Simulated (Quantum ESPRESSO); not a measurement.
# Monolayer T-PtSe2: surface electronic structure, part 4 of 6

Aim: the bands that angle-resolved photoemission would see on monolayer T-PtSe2, and the vacuum level. Spin–orbit coupling is left out of the bands unless a step names it.

Quantum ESPRESSO 7.5; DFT, PBEsol, plane waves, ultrasoft GBRV pseudopotentials, scalar-relativistic.

So far. Step 2 (The crystal that the slab is cut from: self-consistent …): The run ends at a pressure of 1.69 GPa, with forces up to 0.30 eV/Å. Step 4 (Projected DOS and spectra): At the Fermi level the DOS is 0.78 states/eV a cell, and on the broadened curves Se 4p holds 57 % of the total there.

## 5. Relaxation

System of this step: PtSe2. The cell holds 3 atoms: 2 Se and 1 Pt. Its edges and angles: a = 3.724 Å, b = 3.724 Å, c = 17.531 Å, α = 90.0°, β = 90.0°, γ = 120.0°. It derives from PtSe2. How the cell was made: sheets cut from a layered crystal; 1 sheet; biaxial strain (%): 0. Regions: L1, 1 atom (1 Se); L2, 1 atom (1 Pt); L3, 1 atom (1 Se). Vacuum lies along c.

Levels and vacuum steps follow bond lengths, so the atoms are relaxed first. A dispersion term is on.

File relax.in:

```
&control
  calculation = 'relax'
  prefix = 'pes'
  outdir = './tmp'
  pseudo_dir = './pp'
  tprnfor = .true.
  nstep = 45
  forc_conv_thr = 0.00117
/
&system
  ibrav = 0
  nat = 3
  ntyp = 2
  ecutwfc = 40.0
  ecutrho = 200.0
  occupations = 'smearing'
  nbnd = 22
  smearing = 'fd'
  degauss = 0.00147
  vdw_corr = 'dft-d3'
  dftd3_version = 4
/
&electrons
  conv_thr = 1.8e-08
  mixing_beta = 0.3
  electron_maxstep = 120
  mixing_mode = 'local-TF'
/
&ions
/
ATOMIC_SPECIES
Se 78.9710 se_pbesol_v1.uspp.F.UPF
Pt 195.0840 pt_pbesol_v1.4.uspp.F.UPF
CELL_PARAMETERS angstrom
 3.724000000 0.000000000 0.000000000
 -1.862000000 3.225078604 0.000000000
 0.000000000 0.000000000 17.531000000
ATOMIC_POSITIONS crystal
Se 0.333333333 0.666666667 0.572186413
Pt 0.000000000 0.000000000 0.500000000
Se 0.666666667 0.333333333 0.427813587
K_POINTS automatic
6 6 1 0 0 0
```

Command:

```sh
OMP_NUM_THREADS=1 mpirun -n 4 pw.x -nk 4 -in relax.in > relax.out
```

The program printed:

```text
[banner, memory and clock lines left out]
Program PWSCF v.7.5 starts

          URL

     Message from routine setup:
     using ibrav=0 with symmetry is DISCOURAGED, use correct ibrav instead

     G-vector sticks info

     bravais-lattice index     =            0
     lattice parameter (alat)  =       7.0373  a.u.
     unit-cell volume          =    1420.8665 (a.u.)^3
     number of atoms/cell      =            3
     number of atomic types    =            2
     number of electrons       =        28.00
     number of Kohn-Sham states=           22
     kinetic-energy cutoff     =      40.0000  Ry
     charge density cutoff     =     200.0000  Ry
     scf convergence threshold =      1.8E-08
     mixing beta               =       0.3000
     number of iterations used =            8  local-TF  mixing
     energy convergence thresh.=      1.0E-04
     force convergence thresh. =      1.2E-03
     Exchange-correlation= SLA  PW   PSX  PSC
                           (   1   4  10   8   0   0   0)
     nstep                     =           45

     celldm(1)=   7.037340  celldm(2)=   0.000000  celldm(3)=   0.000000
     celldm(4)=   0.000000  celldm(5)=   0.000000  celldm(6)=   0.000000

     crystal axes: (cart. coord. in units of alat)
               a(1) = (   1.000000   0.000000   0.000000 )
               a(2) = (  -0.500000   0.866025   0.000000 )
               a(3) = (   0.000000   0.000000   4.707573 )

     reciprocal axes: (cart. coord. in units 2 pi/alat)
               b(1) = (  1.000000  0.577350 -0.000000 )
               b(2) = (  0.000000  1.154701  0.000000 )
               b(3) = (  0.000000 -0.000000  0.212424 )

     PseudoPot. # 1 for Se read from file:
     ./pp/se_pbesol_v1.uspp.F.UPF
     Pseudo is Ultrasoft + core correction, Zval =  6.0
     Generated by new atomic code, or converted to UPF format
     Using radial grid of  877 points,  6 beta functions with:
                l(1) =   0
                l(2) =   0
                l(3) =   1
                l(4) =   1
                l(5) =   2
                l(6) =   2
     Q(r) pseudized with  8 coefficients,  rinner =    1.300   1.300   1.300
                                                       1.300   1.300

     PseudoPot. # 2 for Pt read from file:
     ./pp/pt_pbesol_v1.4.uspp.F.UPF
     Pseudo is Ultrasoft + core correction, Zval = 16.0
     Generated by new atomic code, or converted to UPF format
     Using radial grid of  985 points,  6 beta functions with:
                l(1) =   0
                l(2) =   0
                l(3) =   1
                l(4) =   1
                l(5) =   2
                l(6) =   2
     Q(r) pseudized with  8 coefficients,  rinner =    1.300   1.300   1.300
                                                       1.300   1.300

     atomic species   valence    mass     pseudopotential
     Se                6.00    78.97100     Se( 1.00)
     Pt               16.00   195.08400     Pt( 1.00)

     12 Sym. Ops., with inversion, found

   Cartesian axes

     site n.     atom                  positions (alat units)
         1        Se     tau(   1) = (  -0.0000000   0.5773503   2.6936090  )
         2        Pt     tau(   2) = (   0.0000000   0.0000000   2.3537863  )
         3        Se     tau(   3) = (   0.5000000   0.2886751   2.0139635  )

     DFT-D3 Dispersion Correction (3-body terms):
       Reference C6 values for interpolation:

         atom   Coordination number   C6
         Se         0.000           427.35
         Se         0.990           427.57
         Se         1.981           421.05
         Pt         0.000           782.29
         Pt         1.919           692.72
         Pt         6.667           673.75

       Values used:

         atom   Coordination number  R0_AB[au]  C6      C8
         Se         3.475            3.332    421.05  29958.36
         Pt         5.987            3.168    673.75  70061.90
         Se         3.475            3.332    421.05  29958.36

         Molecular C6 ( Ry / a.u.^6 ) =      4482.81

     number of k points=     7  Fermi-Dirac smearing, width (Ry)=  0.0015
                       cart. coord. in units 2pi/alat
        k(    1) = (   0.0000000   0.0000000   0.0000000), wk =   0.0555556
        k(    2) = (   0.0000000   0.1924501   0.0000000), wk =   0.3333333
        k(    3) = (   0.0000000   0.3849002   0.0000000), wk =   0.3333333
        k(    4) = (   0.0000000  -0.5773503   0.0000000), wk =   0.1666667
        k(    5) = (   0.1666667   0.2886751   0.0000000), wk =   0.3333333
        k(    6) = (   0.1666667   0.4811252   0.0000000), wk =   0.6666667
        k(    7) = (   0.3333333   0.5773503   0.0000000), wk =   0.1111111

     Dense  grid:    67793 G-vectors     FFT dimensions: (  32,  32, 150)

     Smooth grid:    48499 G-vectors     FFT dimensions: (  30,  30, 135)

     Initial potential from superposition of free atoms

     starting charge      27.4999, renormalised to      28.0000

     negative rho (up, down):  1.840E-01 0.000E+00
     Starting wfcs are   20 randomized atomic wfcs +    2 random wfcs

     per-process dynamical memory:    54.5 Mb

     Self-consistent Calculation

     iteration #  1     ecut=    40.00 Ry     beta= 0.30
     Davidson diagonalization with overlap
     ethr =  1.00E-02,  avg # of iterations =  7.6

     negative rho (up, down):  1.740E-01 0.000E+00

     total energy              =    -297.38651334 Ry
     estimated scf accuracy    <       2.11912033 Ry

     iteration #  2     ecut=    40.00 Ry     beta= 0.30
     Davidson diagonalization with overlap
     ethr =  7.57E-03,  avg # of iterations =  1.1

     negative rho (up, down):  1.665E-01 0.000E+00

     total energy              =    -297.16238345 Ry
     estimated scf accuracy    <       0.76662367 Ry

     iteration #  3     ecut=    40.00 Ry     beta= 0.30
     Davidson diagonalization with overlap
     ethr =  2.74E-03,  avg # of iterations =  2.0

     negative rho (up, down):  1.744E-01 0.000E+00

     total energy              =    -297.28992138 Ry
     estimated scf accuracy    <       0.01021061 Ry

     iteration #  4     ecut=    40.00 Ry     beta= 0.30
     Davidson diagonalization with overlap
     ethr =  3.65E-05,  avg # of iterations =  9.4

     negative rho (up, down):  1.815E-01 0.000E+00

     total energy              =    -297.29067845 Ry
     estimated scf accuracy    <       0.00539530 Ry

     iteration #  5     ecut=    40.00 Ry     beta= 0.30
     Davidson diagonalization with overlap
     ethr =  1.93E-05,  avg # of iterations =  2.0

     negative rho (up, down):  1.800E-01 0.000E+00

[...]
k = 0.3333 0.5774 0.0000 (  6111 PWs)   bands (ev):

[...]
5.0799   7.0708   7.0708   7.6232   7.6906   8.3270

     the Fermi energy is    -0.2989 ev

!    total energy              =    -297.29108937 Ry
[...]
smearing contrib. (-TS)   =       0.00000000 Ry
     internal energy E=F+TS    =    -297.29108937 Ry

     The total energy is F=E-TS. E is the sum of the following terms:
     one-electron contribution =    -885.42899713 Ry
     hartree contribution      =     446.51943665 Ry
     xc contribution           =    -115.43435856 Ry
     ewald contribution        =     257.10330265 Ry
     DFT-D3 Dispersion         =      -0.05047298 Ry

     convergence has been achieved in   8 iterations

[...]
Forces acting on atoms (cartesian axes, Ry/au):

     atom    1 type  1   force =    -0.00000000   -0.00000000    0.00222738
     atom    2 type  2   force =     0.00000000    0.00000000    0.00000000
     atom    3 type  1   force =     0.00000000    0.00000000   -0.00222738

     Total force =     0.003150     Total SCF correction =     0.000007
     Energy error            =      3.0E-05 Ry
     Gradient error          =      2.2E-03 Ry/Bohr

     number of scf cycles    =   3
     number of bfgs steps    =   2

     energy             old  =    -297.2910595881 Ry
     energy             new  =    -297.2910893676 Ry

     CASE: energy            _new < energy            _old

     new trust radius        =       0.0077645608 bohr
     new conv_thr            =       0.0000000002 Ry

ATOMIC_POSITIONS (crystal)
Se               0.3333333330        0.6666666670        0.5727190835
Pt               0.0000000000        0.0000000000        0.5000000000
Se               0.6666666670        0.3333333330        0.4272809165

     XML data file
     NEW-OLD atomic charge density approx. for the potential

[...]
per-process dynamical memory:    57.6 Mb

     Self-consistent Calculation

[...]
Threshold (ethr) on eigenvalues was too large:
     Diagonalizing with lowered threshold

[...]
total energy              =    -297.29110924 Ry
[...]
iteration #  2     ecut=    40.00 Ry     beta= 0.30
     Davidson diagonalization with overlap
     ethr =  7.59E-09,  avg # of iterations =  1.0

[...]
total energy              =    -297.29110881 Ry
     estimated scf accuracy    <       0.00000124 Ry

     iteration #  3     ecut=    40.00 Ry     beta= 0.30
     Davidson diagonalization with overlap
     ethr =  4.42E-09,  avg # of iterations =  2.0

     negative rho (up, down):  1.737E-01 0.000E+00

     total energy              =    -297.29110893 Ry
     estimated scf accuracy    <       0.00000007 Ry

     iteration #  4     ecut=    40.00 Ry     beta= 0.30
     Davidson diagonalization with overlap
     ethr =  2.62E-10,  avg # of iterations =  2.0

     negative rho (up, down):  1.737E-01 0.000E+00

     total energy              =    -297.29110895 Ry
     estimated scf accuracy    <       0.00000003 Ry

     iteration #  5     ecut=    40.00 Ry     beta= 0.30
     Davidson diagonalization with overlap
     ethr =  1.11E-10,  avg # of iterations =  1.4

     negative rho (up, down):  1.737E-01 0.000E+00

     total energy              =    -297.29110894 Ry
     estimated scf accuracy    <       0.00000002 Ry

     iteration #  6     ecut=    40.00 Ry     beta= 0.30
     Davidson diagonalization with overlap
     ethr =  8.61E-11,  avg # of iterations =  1.9

     negative rho (up, down):  1.737E-01 0.000E+00

     total energy              =    -297.29110895 Ry
     estimated scf accuracy    <          3.9E-09 Ry

     iteration #  7     ecut=    40.00 Ry     beta= 0.30
     Davidson diagonalization with overlap
     ethr =  1.41E-11,  avg # of iterations =  1.6

     negative rho (up, down):  1.737E-01 0.000E+00

     total energy              =    -297.29110894 Ry
     estimated scf accuracy    <          2.1E-09 Ry

     iteration #  8     ecut=    40.00 Ry     beta= 0.30
     Davidson diagonalization with overlap
     ethr =  7.65E-12,  avg # of iterations =  2.0

     negative rho (up, down):  1.737E-01 0.000E+00

     total energy              =    -297.29110894 Ry
     estimated scf accuracy    <          2.5E-10 Ry

     iteration #  9     ecut=    40.00 Ry     beta= 0.30
     Davidson diagonalization with overlap
     ethr =  9.05E-13,  avg # of iterations =  3.3

     negative rho (up, down):  1.737E-01 0.000E+00

     End of self-consistent calculation

          k = 0.0000 0.0000 0.0000 (  6049 PWs)   bands (ev):

[...]
3.3727   3.9950   4.3168   4.4084   5.8036   6.3223

          k = 0.0000 0.1925 0.0000 (  6034 PWs)   bands (ev):

[...]
4.1118   4.5329   4.9425   5.0296   6.0257   6.5173

          k = 0.0000 0.3849 0.0000 (  6066 PWs)   bands (ev):

[...]
3.7741   5.3126   5.5678   5.8878   6.5642   7.2843

          k = 0.0000-0.5774 0.0000 (  6060 PWs)   bands (ev):

   -54.0261 -54.0169 -53.9183 -13.8647 -13.6718  -7.4795  -6.0000  -5.2070
    -5.0657  -3.6188  -3.5629  -3.2076  -3.1808  -2.5819   1.2592   1.6220
     3.5524   4.9437   6.5356   7.0228   7.4786   7.5215

          k = 0.1667 0.2887 0.0000 (  6063 PWs)   bands (ev):

   -54.0210 -54.0164 -53.9190 -14.5880 -13.5284  -6.3812  -6.2412  -5.8195
    -5.0090  -4.8725  -3.5167  -2.0893  -1.9381  -1.1977   0.6121   0.6526
     4.9710   5.1152   5.2041   5.9920   6.5457   7.1517

          k = 0.1667 0.4811 0.0000 (  6085 PWs)   bands (ev):

   -54.0245 -54.0185 -53.9183 -13.9206 -13.6238  -7.0186  -6.1635  -5.5238
    -4.8510  -4.7435  -3.5490  -3.2969  -2.6185  -1.8382   0.6581   1.1302
     4.4380   5.9880   6.4527   6.9433   7.3640   7.8947

          k = 0.3333 0.5774 0.0000 (  6111 PWs)   bands (ev):

   -54.0225 -54.0225 -53.9181 -13.6592 -13.6592  -6.6511  -6.2408  -6.2408
    -4.7110  -4.7110  -3.8295  -3.4608  -2.2071  -2.2071   0.6434   0.6434
     5.0600   7.0611   7.0611   7.6235   7.6989   8.3266

     the Fermi energy is    -0.2980 ev

!    total energy              =    -297.29110893 Ry
     estimated scf accuracy    <          1.3E-10 Ry
     smearing contrib. (-TS)   =       0.00000000 Ry
     internal energy E=F+TS    =    -297.29110893 Ry

     The total energy is F=E-TS. E is the sum of the following terms:
     one-electron contribution =    -884.65043522 Ry
     hartree contribution      =     446.13601864 Ry
     xc contribution           =    -115.42855260 Ry
     ewald contribution        =     256.70230353 Ry
     DFT-D3 Dispersion         =      -0.05044328 Ry

     convergence has been achieved in   9 iterations

     negative rho (up, down):  1.737E-01 0.000E+00

     Forces acting on atoms (cartesian axes, Ry/au):

     atom    1 type  1   force =     0.00000000    0.00000000    0.00029436
     atom    2 type  2   force =    -0.00000000    0.00000000    0.00000000
     atom    3 type  1   force =     0.00000000    0.00000000   -0.00029436

     Total force =     0.000416     Total SCF correction =     0.000015
     Energy error            =      2.0E-05 Ry
     Gradient error          =      2.9E-04 Ry/Bohr

     bfgs converged in   4 scf cycles and   3 bfgs steps
     (criteria: energy <  1.0E-04 Ry, force <  1.2E-03 Ry/Bohr)

     End of BFGS Geometry Optimization

     Final energy             =    -297.2911089284 Ry

     File ./tmp/pes.bfgs deleted, as requested
Begin final coordinates

ATOMIC_POSITIONS (crystal)
Se               0.3333333330        0.6666666670        0.5727190835
Pt               0.0000000000        0.0000000000        0.5000000000
Se               0.6666666670        0.3333333330        0.4272809165
End final coordinates

     XML data file, charge density, pseudopotentials, collected wavefunctions

                                        0.00s GPU  (     300 calls)
```

Wall time 34 s (4 MPI ranks of Arm Neoverse V2, shared host); 2.3 min of CPU time.

Step by step:

| step | energy less that of the first step (eV) | largest force (eV/Å) |
| --- | --- | --- |
| 1 | 0.0000 | 0.1210 |
| 2 | -0.0005 | 0.0906 |
| 3 | -0.0009 | 0.0573 |
| 4 | -0.0012 | 0.0076 |

The relaxed structure:

```xyz
3
Lattice="3.7240 0.0000 0.0000 -1.8620 3.2251 0.0000 0.0000 0.0000 17.5310" Properties=species:S:1:pos:R:3
Se    0.0000    2.1501   10.0403
Pt    0.0000    0.0000    8.7655
Se    1.8620    1.0750    7.4907
```

Numbers from this step:

| Item | Value |
| --- | --- |
| free energy | -4044.8516 eV |
| Fermi energy | -0.2980 eV |
| gap on the k-mesh | 1.671 eV |

The relaxation ends 0.4 meV an atom lower, with a largest force of 0.0076 eV/Å.

(Continued in part 5 of 6.)

[Logs are printed without paths, hosts, clocks, repeated set-up lines and the standing remarks that a program may print on its own settings, such as how far it seeks lower states.]

[Hosts, paths, dates, database ids (printed as entryN), source tags and the programs' standing remarks are cut or masked in the printed files.]

[Maps of the electrostatic potential energy from the unnamed code leave out the sawtooth potential of an applied field or a dipole correction, so their vacuum need not be flat; work functions include it.]
